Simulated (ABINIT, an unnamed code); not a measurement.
SiC (P6_3mc), treated twice.

```
Si C
1.0
     3.07569    0.00000    0.00000
    -1.53785    2.66363    0.00000
     0.00000    0.00000   10.07065
Si C
4 4
Direct
  0.66667 0.33333 0.93784
  0.33333 0.66667 0.43784
  0.00000 0.00000 0.68789
  0.00000 0.00000 0.18789
  0.66667 0.33333 0.74980
  0.33333 0.66667 0.24980
  0.00000 0.00000 0.50046
  0.00000 0.00000 0.00046
```

The cell and positions are those that the Materials Project relaxed with its own functionals (PBE, PBE+U or r2SCAN), kept fixed.

The first (ABINIT, G0W0 on PBE, norm-conserving files, 6×6×2 mesh, 232 bands, screening to 176.9 eV, Godby-Needs plasmon pole) moved the gap on the mesh from 2.23 eV to 2.91 eV.

**Question.** What gap does the second give (ABINIT, G0W0 on PBE, norm-conserving files, 6×6×2 mesh, 545 bands, screening to 272.1 eV, Godby-Needs plasmon pole)?

3.00 eV, that is +0.09 eV from the first. More bands and a higher cutoff deepen the correlation part, unequally for the two edges.

In the G0W0 run levels were corrected at 2 k points alone, so a gap called «on the mesh» is the least over those, and an edge elsewhere would be missed.

Wall times in the study that this comes from, which may hold more runs than are used here (ABINIT, PBE, SiC, 8 atoms, k-mesh 6×6×2, cutoff 37 Ha), all on 16 MPI ranks of Arm Neoverse N1, shared host:

| run | bands | screening cutoff | frequencies | wall time |
| --- | --- | --- | --- | --- |
| SCF | – | – | – | 14 s |
| states at fixed density | 599 | – | – | 15 min |
| screening | 232 | 6.5 Ha | plasmon pole | 10 min |
| G0W0 self-energy | 232 | 6.5 Ha | plasmon pole | 53 s |
| screening | 545 | 10 Ha | plasmon pole | 38 min |
| G0W0 self-energy | 545 | 10 Ha | plasmon pole | 5.3 min |

Each time is that of one step. Some steps read the files of earlier runs, which need not all be listed here.

[Paths, hosts, dates, memory and timing lines, banners, echoed tables and standing remarks are left out of the program output.]

[Logs are printed without paths, hosts, clocks, repeated set-up lines and the standing remarks that a program may print on its own settings, such as how far it seeks lower states.]

[Runs of the session that timed out or met a known fault of the program may be left out.]

[Hosts, paths, dates, database ids (printed as entryN), source tags and the programs' standing remarks are cut or masked in the printed files.]

[G0W0 gaps are taken among the corrected bands and points alone; a level outside them can change the order at an edge.]

[Where the unnamed code stands beside ABINIT at settings called matched, ABINIT's density can come from a denser mesh and the files from another edition; pairs whose starting gaps differed by over 0.03 eV were left out, so agreement reads better than it is.]
